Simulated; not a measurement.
## AlAs: B_T against temperature, fitted and tested on a withheld row

System: AlAs, 1 Al and 1 As in the cell, space group F-43m. Cell as run: a = 3.980, b = 3.980, c = 3.980 Å, angles 60.0, 60.0, 60.0°, 2 atoms. From the study “Quasi-harmonic thermodynamics of AlAs (F-43m)”.

Method: DFT LDA, scalar-relativistic, plane waves, PAW. Settings shared by all rows: cutoff 487.2 eV, 8×8×8 k-mesh, fixed occupations, menu sort level, 2×2×2 q-mesh. The program's warnings: phonon interpolation lacks quadrupole term and thermal expansion settings.

Quasi-harmonic; a, b, c are the run's own cell vectors.

Results; the value marked ? is withheld:

```csv
temperature (K),B_T (GPa)
0,74.50
50,74.42
100,74.18
150,73.82
200,73.40
250,72.95
298.15,72.51
300,72.49
350,72.02
400,71.55
450,71.08
500,70.60
550,70.13
600,69.66
650,69.18
700,?
750,68.25
800,67.78
```

Q: Fit the rows given and predict the B_T at temperature = 700 K.

**Law.** Once most modes are excited, both the growth of the volume and the vibrations' own part of the curvature go almost in proportion to T, so B_T is close to a straight line. Only rows from 300 K up are used. In symbols, B_T = c0 + c1 τ, τ = T/100 K, with B_T in GPa.

**Fit.** Least squares on 10 rows: the means are 5.35 for τ and 70.274 for the value; the sums about the means are Sxx = 25.025 and Sxy = -23.599. So c1 = Sxy/Sxx = -0.94302 and c0 = 70.274 − c1 × 5.35 = 75.3191.

```csv
temperature (K),τ,computed,fit,computed − fit
300,3,72.49,72.490,0.000
350,3.5,72.02,72.019,0.001
400,4,71.55,71.547,0.003
450,4.5,71.08,71.076,0.004
500,5,70.60,70.604,-0.004
550,5.5,70.13,70.132,-0.002
600,6,69.66,69.661,-0.001
650,6.5,69.18,69.189,-0.009
750,7.5,68.25,68.246,0.004
800,8,67.78,67.775,0.005
```

The modulus falls by 0.943 GPa for each 100 K, 1.3 % of its value at 300 K.

**Prediction.** At temperature = 700 K, τ = 7, so the law predicts 68.718 GPa. The computed value is 68.71 GPa, 0.008 below the prediction (under 0.1 % of it). The row lies between fitted rows, so this is an interpolation. The miss is 1.9 times the rms residual of the fit, 0.004.

Run time: 95 s on 4 threads of Arm Neoverse V1, shared host (DFPT phonons and thermal expansion, LDA, AlAs, 2 atoms, k-mesh 8×8×8, cutoff 487.2 eV, q-mesh 2×2×2).

[Logs are printed without paths, hosts, clocks, repeated set-up lines and the standing remarks that a program may print on its own settings, such as how far it seeks lower states.]

[Hosts, paths, dates, database ids (printed as entryN), source tags and the programs' standing remarks are cut or masked in the printed files.]

[A step with changed settings may run another functional than the one named; its input shows which.]

[Pressures of single members of a volume series are the stress at the run's cutoff; with an incomplete basis they can lie off −dE/dV of the same runs, and they are not shown converged.]
